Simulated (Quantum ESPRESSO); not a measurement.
# CaF2 (Fm-3m): a volume series of phonon spectra, part 5 of 8

Wanted: mode Grüneisen parameters of CaF2 and a free-energy fit over volumes.

Experimental results on record:
- heat capacity C_P per formula unit 68.7 J/mol/K near room temperature (given in “High-Throughput Prediction of Finite-Temperature Properties using the Quasi-Harmonic Approximation”, 2016, arXiv:1603.06924)

Quantum ESPRESSO 7.5; DFT PBE, scalar-relativistic, plane waves, GBRV ultrasoft pseudopotentials.

So far. Step 4 (Ground state at this cell): On a basis chosen for the relaxed cell the pressure is 0.015 GPa, small enough for phonons. Step 5 (Born charges and dielectric tensor): The Born charges sum to zero within 0.0015 e; the rest is removed before use. Acoustic frequencies in this log differ from zero by the error of the sum rule, which ph.x does not impose.

## Step 6: A displaced supercell

One atom (for the harmonic constants) or a pair of atoms (for the cubic ones) is moved by a few hundredths of an ångström; the forces on all atoms give a column of force constants. The threshold is tight because the forces are small.

System of this step: CaF2. Symmetry: Imm2, No. 44, orthorhombic system. The conventional cell has a = 7.790 Å, b = 11.017 Å, c = 7.790 Å, α = 90.00°, β = 90.00°, γ = 90.00°. Ca has 8 F at 2.37 to 2.40 Å nearest. Ca has 8 F at 2.39 Å nearest. Nearest to Ca lie 8 F at 2.39 Å. Nearest to F lie 4 Ca at 2.37 to 2.39 Å. Farther neighbours and most contacts between anions are not listed.

disp-00001.in

```
&control
   calculation = 'scf'
   prefix = 'x'
   outdir = './tmp'
   pseudo_dir = './pseudo'
   tprnfor = .true.
   disk_io = 'none'
/
&system
   ibrav = 0
   nat = 24
   ntyp = 2
   ecutwfc = 45.0
   ecutrho = 270.0
   occupations = 'fixed'
   nbnd = 98
/
&electrons
   conv_thr = 1.0d-11
   mixing_beta = 0.7
   electron_maxstep = 100
/
ATOMIC_SPECIES
 Ca     40.0780  Ca.upf
 F      18.9984  F.upf
CELL_PARAMETERS angstrom
     0.000000000    5.508632390    5.508632390
     5.508632390    0.000000000    5.508632390
     5.508632390    5.508632390    0.000000000
ATOMIC_POSITIONS crystal
 Ca     0.002567268   0.000000000   0.000000000
 Ca     0.500000000   0.000000000   0.000000000
 Ca     0.000000000   0.500000000   0.000000000
 Ca     0.500000000   0.500000000   0.000000000
 Ca     0.000000000   0.000000000   0.500000000
 Ca     0.500000000   0.000000000   0.500000000
 Ca     0.000000000   0.500000000   0.500000000
 Ca     0.500000000   0.500000000   0.500000000
 F      0.125000000   0.125000000   0.125000000
 F      0.625000000   0.125000000   0.125000000
 F      0.125000000   0.625000000   0.125000000
 F      0.625000000   0.625000000   0.125000000
 F      0.125000000   0.125000000   0.625000000
 F      0.625000000   0.125000000   0.625000000
 F      0.125000000   0.625000000   0.625000000
 F      0.625000000   0.625000000   0.625000000
 F      0.375000000   0.375000000   0.375000000
 F      0.875000000   0.375000000   0.375000000
 F      0.375000000   0.875000000   0.375000000
 F      0.875000000   0.875000000   0.375000000
 F      0.375000000   0.375000000   0.875000000
 F      0.875000000   0.375000000   0.875000000
 F      0.375000000   0.875000000   0.875000000
 F      0.875000000   0.875000000   0.875000000
K_POINTS automatic
 3 3 3 0 0 0
```

Command:

```bash
$ OMP_NUM_THREADS=1 mpirun -n 2 pw.x -nk 2 -in disp-00001.in > disp-00001.out
```

The program printed:

```text
[banner, memory and clock lines left out]
Program PWSCF v.7.5

     Message from routine setup:
     using ibrav=0 with symmetry is DISCOURAGED, use correct ibrav instead

     G-vector sticks info

     bravais-lattice index     =            0
     lattice parameter (alat)  =      14.7217  a.u.
     unit-cell volume          =    2256.0981 (a.u.)^3
     number of atoms/cell      =           24
     number of atomic types    =            2
     number of electrons       =       192.00
     number of Kohn-Sham states=           98
     kinetic-energy cutoff     =      45.0000  Ry
     charge density cutoff     =     270.0000  Ry
     scf convergence threshold =      1.0E-11
     mixing beta               =       0.7000
     number of iterations used =            8  plain     mixing
     Exchange-correlation=  SLA  PW   PBX  PBC
                           (   1   4   3   4   0   0   0)

     celldm(1)=  14.721690  celldm(2)=   0.000000  celldm(3)=   0.000000
     celldm(4)=   0.000000  celldm(5)=   0.000000  celldm(6)=   0.000000

     crystal axes: (cart. coord. in units of alat)
               a(1) = (   0.000000   0.707107   0.707107 )
               a(2) = (   0.707107   0.000000   0.707107 )
               a(3) = (   0.707107   0.707107   0.000000 )

     reciprocal axes: (cart. coord. in units 2 pi/alat)
               b(1) = ( -0.707107  0.707107  0.707107 )
               b(2) = (  0.707107 -0.707107  0.707107 )
               b(3) = (  0.707107  0.707107 -0.707107 )

     PseudoPot. # 1 for Ca read from file:
     ./pseudo/Ca.upf
     Pseudo is Ultrasoft + core correction, Zval = 10.0
     Using radial grid of  845 points,  6 beta functions with:
                l(1) =   0
                l(2) =   0
                l(3) =   1
                l(4) =   1
                l(5) =   2
                l(6) =   2
     Q(r) pseudized with  8 coefficients,  rinner =    1.500   1.500   1.500
                                                       1.500   1.500

     PseudoPot. # 2 for F  read from file:
     ./pseudo/F.upf
     Pseudo is Ultrasoft, Zval =  7.0
     Using radial grid of  799 points,  4 beta functions with:
                l(1) =   0
                l(2) =   0
                l(3) =   1
                l(4) =   1
     Q(r) pseudized with  8 coefficients,  rinner =    0.950   0.950   0.950

     atomic species   valence    mass     pseudopotential
     Ca               10.00    40.07800     Ca( 1.00)
     F                 7.00    18.99840     F ( 1.00)

      4 Sym. Ops. (no inversion) found

   Cartesian axes

     site n.     atom                  positions (alat units)
         1        Ca     tau(   1) = (   0.0000000   0.0018153   0.0018153  )
         2        Ca     tau(   2) = (   0.0000000   0.3535534   0.3535534  )
         3        Ca     tau(   3) = (   0.3535534   0.0000000   0.3535534  )
         4        Ca     tau(   4) = (   0.3535534   0.3535534   0.7071068  )
         5        Ca     tau(   5) = (   0.3535534   0.3535534   0.0000000  )
         6        Ca     tau(   6) = (   0.3535534   0.7071068   0.3535534  )
         7        Ca     tau(   7) = (   0.7071068   0.3535534   0.3535534  )
         8        Ca     tau(   8) = (   0.7071068   0.7071068   0.7071068  )
         9        F      tau(   9) = (   0.1767767   0.1767767   0.1767767  )
        10        F      tau(  10) = (   0.1767767   0.5303301   0.5303301  )
        11        F      tau(  11) = (   0.5303301   0.1767767   0.5303301  )
        12        F      tau(  12) = (   0.5303301   0.5303301   0.8838835  )
        13        F      tau(  13) = (   0.5303301   0.5303301   0.1767767  )
        14        F      tau(  14) = (   0.5303301   0.8838835   0.5303301  )
        15        F      tau(  15) = (   0.8838835   0.5303301   0.5303301  )
        16        F      tau(  16) = (   0.8838835   0.8838835   0.8838835  )
        17        F      tau(  17) = (   0.5303301   0.5303301   0.5303301  )
        18        F      tau(  18) = (   0.5303301   0.8838835   0.8838835  )
        19        F      tau(  19) = (   0.8838835   0.5303301   0.8838835  )
        20        F      tau(  20) = (   0.8838835   0.8838835   1.2374369  )
        21        F      tau(  21) = (   0.8838835   0.8838835   0.5303301  )
        22        F      tau(  22) = (   0.8838835   1.2374369   0.8838835  )
        23        F      tau(  23) = (   1.2374369   0.8838835   0.8838835  )
        24        F      tau(  24) = (   1.2374369   1.2374369   1.2374369  )

     number of k points=     8
                       cart. coord. in units 2pi/alat
        k(    1) = (   0.0000000   0.0000000   0.0000000), wk =   0.0740741
        k(    2) = (   0.2357023   0.2357023  -0.2357023), wk =   0.2962963
        k(    3) = (   0.4714045   0.0000000  -0.0000000), wk =   0.1481481
        k(    4) = (  -0.0000000  -0.4714045   0.4714045), wk =   0.1481481
        k(    5) = (   0.2357023   0.2357023   0.2357023), wk =   0.2962963
        k(    6) = (   0.0000000   0.4714045  -0.0000000), wk =   0.2962963
        k(    7) = (  -0.4714045   0.0000000  -0.4714045), wk =   0.5925926
        k(    8) = (   0.0000000   0.4714045   0.4714045), wk =   0.1481481

     Dense  grid:   169407 G-vectors     FFT dimensions: (  80,  80,  80)

     Smooth grid:    92217 G-vectors     FFT dimensions: (  64,  64,  64)

     Check: negative core charge=   -0.000001

     Initial potential from superposition of free atoms

     starting charge     191.9563, renormalised to     192.0000
     Starting wfcs are  144 randomized atomic wfcs

     per-process dynamical memory:   218.4 Mb

     Self-consistent Calculation

     iteration #  1     ecut=    45.00 Ry     beta= 0.70
     Davidson diagonalization with overlap
     ethr =  1.00E-02,  avg # of iterations =  2.0

     total energy              =   -1380.42788233 Ry
     estimated scf accuracy    <       2.79832016 Ry

     iteration #  2     ecut=    45.00 Ry     beta= 0.70
     Davidson diagonalization with overlap
     ethr =  1.46E-03,  avg # of iterations =  3.0

     total energy              =   -1381.12345708 Ry
     estimated scf accuracy    <       2.86841556 Ry

     iteration #  3     ecut=    45.00 Ry     beta= 0.70
     Davidson diagonalization with overlap
     ethr =  1.46E-03,  avg # of iterations =  2.0

     total energy              =   -1381.66423731 Ry
     estimated scf accuracy    <       0.01565239 Ry

     iteration #  4     ecut=    45.00 Ry     beta= 0.70
     Davidson diagonalization with overlap
     ethr =  8.15E-06,  avg # of iterations =  5.8

     total energy              =   -1381.67814805 Ry
     estimated scf accuracy    <       0.02507076 Ry

     iteration #  5     ecut=    45.00 Ry     beta= 0.70
     Davidson diagonalization with overlap
     ethr =  8.15E-06,  avg # of iterations =  2.0

     total energy              =   -1381.67736901 Ry
     estimated scf accuracy    <       0.00569655 Ry

     iteration #  6     ecut=    45.00 Ry     beta= 0.70
     Davidson diagonalization with overlap
     ethr =  2.97E-06,  avg # of iterations =  7.2

     total energy              =   -1381.67826686 Ry
     estimated scf accuracy    <       0.00019425 Ry

     iteration #  7     ecut=    45.00 Ry     beta= 0.70
     Davidson diagonalization with overlap
     ethr =  1.01E-07,  avg # of iterations =  4.0

     total energy              =   -1381.67833321 Ry
     estimated scf accuracy    <       0.00000635 Ry

     iteration #  8     ecut=    45.00 Ry     beta= 0.70
     Davidson diagonalization with overlap
     ethr =  3.31E-09,  avg # of iterations =  4.1

     total energy              =   -1381.67833727 Ry
     estimated scf accuracy    <       0.00002108 Ry

     iteration #  9     ecut=    45.00 Ry     beta= 0.70
     Davidson diagonalization with overlap
     ethr =  3.31E-09,  avg # of iterations =  2.0

     total energy              =   -1381.67833787 Ry
     estimated scf accuracy    <       0.00000310 Ry

     iteration # 10     ecut=    45.00 Ry     beta= 0.70
     Davidson diagonalization with overlap
     ethr =  1.62E-09,  avg # of iterations =  2.0

     total energy              =   -1381.67833814 Ry
     estimated scf accuracy    <       0.00000027 Ry

     iteration # 11     ecut=    45.00 Ry     beta= 0.70
     Davidson diagonalization with overlap
     ethr =  1.42E-10,  avg # of iterations =  4.0

     total energy              =   -1381.67833824 Ry
     estimated scf accuracy    <       0.00000001 Ry

     iteration # 12     ecut=    45.00 Ry     beta= 0.70
     Davidson diagonalization with overlap
     ethr =  5.37E-12,  avg # of iterations =  2.9

     total energy              =   -1381.67833824 Ry
     estimated scf accuracy    <          2.6E-09 Ry

     iteration # 13     ecut=    45.00 Ry     beta= 0.70
     Davidson diagonalization with overlap
     ethr =  1.33E-12,  avg # of iterations =  3.0

     total energy              =   -1381.67833824 Ry
     estimated scf accuracy    <          5.0E-11 Ry

     iteration # 14     ecut=    45.00 Ry     beta= 0.70
     Davidson diagonalization with overlap
     ethr =  1.00E-13,  avg # of iterations =  3.8

     End of self-consistent calculation

          k = 0.0000 0.0000 0.0000 ( 11575 PWs)   bands (ev):

   -33.0440 -33.0154 -33.0154 -33.0154 -33.0152 -33.0059 -33.0059 -33.0057
   -17.0592 -17.0582 -17.0573 -16.8629 -16.8614 -16.8594 -16.8594 -16.7381
   -16.4094 -16.4094 -16.4089 -16.4080 -16.2930 -16.2929 -16.2924 -16.0083
   -14.0692 -14.0691 -14.0691 -14.0690 -14.0690 -14.0690 -14.0140 -14.0140
   -14.0140 -14.0140 -14.0140 -14.0139 -14.0138 -14.0138 -13.9770 -13.9769
   -13.9769 -13.5052 -13.5052 -13.5051 -13.5050 -13.3443 -13.3442 -13.3442
     0.5110   0.5111   0.5112   1.1001   1.1002   1.1003   1.5138   1.5142
     1.5145   1.5145   1.5147   1.5152   1.6775   1.6783   1.6784   1.6789
     1.6789   1.6789   1.6792   1.6799   1.8687   1.8697   1.8702   1.8703
     1.9212   1.9213   1.9218   1.9224   2.3080   2.3082   2.3082   2.3082
     2.3083   2.3085   2.3086   2.3088   2.7777   2.7795   2.7796   2.7803
     2.7805   2.7805   2.8766   2.8768   2.8779   3.1271   3.1272   3.1278
    10.2665  11.1765

          k = 0.2357 0.2357-0.2357 ( 11543 PWs)   bands (ev):

   -33.0368 -33.0225 -33.0130 -33.0130 -33.0128 -33.0083 -33.0083 -33.0081
   -16.9699 -16.9677 -16.9665 -16.8696 -16.8451 -16.8442 -16.8437 -16.7965
   -16.4778 -16.4760 -16.4750 -16.3950 -16.3930 -16.3919 -16.2737 -16.0762
   -14.0555 -14.0554 -14.0554 -14.0279 -14.0278 -14.0278 -14.0048 -14.0048
[...]
10.9325  11.3766

          k = 0.4714 0.0000-0.0000 ( 11478 PWs)   bands (ev):

[...]
11.1466  11.3974

          k =-0.0000-0.4714 0.4714 ( 11466 PWs)   bands (ev):

[...]
11.5560  11.6011

          k = 0.2357 0.2357 0.2357 ( 11543 PWs)   bands (ev):

[...]
10.9325  11.3767

          k = 0.0000 0.4714-0.0000 ( 11478 PWs)   bands (ev):

[...]
11.1466  11.3973

          k =-0.4714 0.0000-0.4714 ( 11466 PWs)   bands (ev):

[...]
11.5582  11.5994

          k = 0.0000 0.4714 0.4714 ( 11466 PWs)   bands (ev):

[...]
-13.9724 -13.9724 -13.9512 -13.8745 -13.8743 -13.7683 -13.7551 -13.7383
   -13.7382 -13.6529 -13.6528 -13.6217 -13.6217 -13.6032 -13.5851 -13.5849
     0.9132   1.0968   1.0971   1.1263   1.1287   1.1649   1.1738   1.1801
     1.2419   1.2435   1.3256   1.3257   1.3394   1.3395   1.4431   1.4894
     1.6375   1.6382   1.6870   1.7012   1.7087   1.7700   1.9961   2.0006
     2.0382   2.0452   2.1068   2.1502   2.1517   2.3267   2.4173   2.4216
     2.4402   2.5369   2.5392   2.6030   2.7366   2.7381   2.7619   2.7643
     2.8025   2.8035   2.8544   2.8547   2.8767   2.8873   2.9106   2.9798
    11.5573  11.5999

     highest occupied, lowest unoccupied level (ev):     3.1278   10.2665

!    total energy              =   -1381.67833824 Ry
     estimated scf accuracy    <          5.4E-12 Ry

     The total energy is the sum of the following terms:
     one-electron contribution =    -558.97085505 Ry
     hartree contribution      =     376.29137991 Ry
     xc contribution           =    -246.71810783 Ry
     ewald contribution        =    -952.28075528 Ry

     convergence has been achieved in  14 iterations

     Forces acting on atoms (cartesian axes, Ry/au):

     atom    1 type  1   force =    -0.00000000   -0.00382158   -0.00382158
     atom    2 type  1   force =     0.00000000    0.00150737    0.00150737
     atom    3 type  1   force =     0.00081625   -0.00053991    0.00069094
     atom    4 type  1   force =    -0.00081625    0.00069094   -0.00053991
     atom    5 type  1   force =     0.00081625    0.00069094   -0.00053991
     atom    6 type  1   force =    -0.00081625   -0.00053991    0.00069094
     atom    7 type  1   force =     0.00000000   -0.00012531   -0.00012531
     atom    8 type  1   force =     0.00000000    0.00005688    0.00005688
     atom    9 type  2   force =     0.00005886    0.00039729    0.00039729
     atom   10 type  2   force =     0.00000844    0.00032479    0.00032479
     atom   11 type  2   force =     0.00000007    0.00033426    0.00033810
     atom   12 type  2   force =     0.00000226   -0.00017822   -0.00017578
     atom   13 type  2   force =     0.00000007    0.00033810    0.00033426
     atom   14 type  2   force =     0.00000226   -0.00017578   -0.00017822
     atom   15 type  2   force =    -0.00017623    0.00000122    0.00000122
     atom   16 type  2   force =     0.00017758   -0.00000138   -0.00000138
     atom   17 type  2   force =     0.00017623    0.00000122    0.00000122
     atom   18 type  2   force =    -0.00017758   -0.00000138   -0.00000138
     atom   19 type  2   force =    -0.00000226   -0.00017822   -0.00017578
     atom   20 type  2   force =    -0.00000007    0.00033426    0.00033810
     atom   21 type  2   force =    -0.00000226   -0.00017578   -0.00017822
     atom   22 type  2   force =    -0.00000007    0.00033810    0.00033426
     atom   23 type  2   force =    -0.00005886    0.00039729    0.00039729
     atom   24 type  2   force =    -0.00000844    0.00032479    0.00032479

     Total force =     0.006471     Total SCF correction =     0.000000
     Message from routine punch:
     Nothing written, as per user request (disk_io='none')
```

The job ended after 6.3 min (2 MPI ranks of Arm Neoverse N1, shared host; 13 min of CPU time).

Numbers from this step:

```yaml
gap_on_the_k_mesh: 7.139 eV
```

Force by atom:

| atom | x (eV/Å) | y (eV/Å) | z (eV/Å) | size |
| --- | --- | --- | --- | --- |
| Ca1 | 0.000 | -0.098 | -0.098 | 0.139 |
| Ca2 | 0.000 | 0.039 | 0.039 | 0.055 |
| Ca3 | 0.021 | -0.014 | 0.018 | 0.031 |
| Ca4 | -0.021 | 0.018 | -0.014 | 0.031 |
| Ca5 | 0.021 | 0.018 | -0.014 | 0.031 |
| Ca6 | -0.021 | -0.014 | 0.018 | 0.031 |
| Ca7 | 0.000 | -0.003 | -0.003 | 0.005 |
| Ca8 | 0.000 | 0.001 | 0.001 | 0.002 |
| F9 | 0.002 | 0.010 | 0.010 | 0.015 |
| F10 | 0.000 | 0.008 | 0.008 | 0.012 |
| F11 | 0.000 | 0.009 | 0.009 | 0.012 |
| F12 | 0.000 | -0.005 | -0.005 | 0.006 |
| F13 | 0.000 | 0.009 | 0.009 | 0.012 |
| F14 | 0.000 | -0.005 | -0.005 | 0.006 |
| F15 | -0.005 | 0.000 | 0.000 | 0.005 |
| F16 | 0.005 | 0.000 | 0.000 | 0.005 |
| F17 | 0.005 | 0.000 | 0.000 | 0.005 |
| F18 | -0.005 | 0.000 | 0.000 | 0.005 |
| F19 | 0.000 | -0.005 | -0.005 | 0.006 |
| F20 | 0.000 | 0.009 | 0.009 | 0.012 |
| F21 | 0.000 | -0.005 | -0.005 | 0.006 |
| F22 | 0.000 | 0.009 | 0.009 | 0.012 |
| F23 | -0.002 | 0.010 | 0.010 | 0.015 |
| F24 | 0.000 | 0.008 | 0.008 | 0.012 |

At this level the gap is 7.14 eV on the k-mesh of the self-consistent run, which can miss the band edges.

## Step 7: A displaced supercell

One atom (for the harmonic constants) or a pair of atoms (for the cubic ones) is moved by a few hundredths of an ångström; the forces on all atoms give a column of force constants. The threshold is tight because the forces are small.

disp-00002.in, as its differences from disp-00001.in of step 6:

```diff
@@ -30,3 +30,3 @@
 ATOMIC_POSITIONS crystal
- Ca     0.002567268   0.000000000   0.000000000
+ Ca     0.000000000   0.000000000   0.000000000
  Ca     0.500000000   0.000000000   0.000000000
@@ -38,3 +38,3 @@
  Ca     0.500000000   0.500000000   0.500000000
- F      0.125000000   0.125000000   0.125000000
+ F      0.127567268   0.125000000   0.125000000
  F      0.625000000   0.125000000   0.125000000
```

Command:

```bash
$ OMP_NUM_THREADS=1 mpirun -n 2 pw.x -nk 2 -in disp-00002.in > disp-00002.out
```

The program printed:

```text
[banner, memory and clock lines left out]
Program PWSCF v.7.5

     Message from routine setup:
     using ibrav=0 with symmetry is DISCOURAGED, use correct ibrav instead

     G-vector sticks info

     bravais-lattice index     =            0
     lattice parameter (alat)  =      14.7217  a.u.
     unit-cell volume          =    2256.0981 (a.u.)^3
     number of atoms/cell      =           24
     number of atomic types    =            2
     number of electrons       =       192.00
[...]
atom    1 type  1   force =    -0.00001144    0.00032649    0.00032649
     atom    2 type  1   force =    -0.00006107    0.00039479    0.00039479
     atom    3 type  1   force =     0.00000161    0.00033420    0.00033821
[...]
atom   23 type  2   force =     0.00000585   -0.00018885   -0.00018885
     atom   24 type  2   force =    -0.00000497    0.00026170    0.00026170

     Total force =     0.004305     Total SCF correction =     0.000002
     Message from routine punch:
     Nothing written, as per user request (disk_io='none')
[key lines of the parts left out:]
!    total energy              =   -1381.67836978 Ry
convergence has been achieved in  14 iterations
```

The job ended after 7.8 min (2 MPI ranks).

(Part 5 of 8 ends here.)

[Logs are printed without paths, hosts, clocks, repeated set-up lines and the standing remarks that a program may print on its own settings, such as how far it seeks lower states.]

[Hosts, paths, dates, database ids (printed as entryN), source tags and the programs' standing remarks are cut or masked in the printed files.]

[A step with changed settings may run another functional than the one named; its input shows which.]

[Of the runs on displaced cells, only some may be shown.]
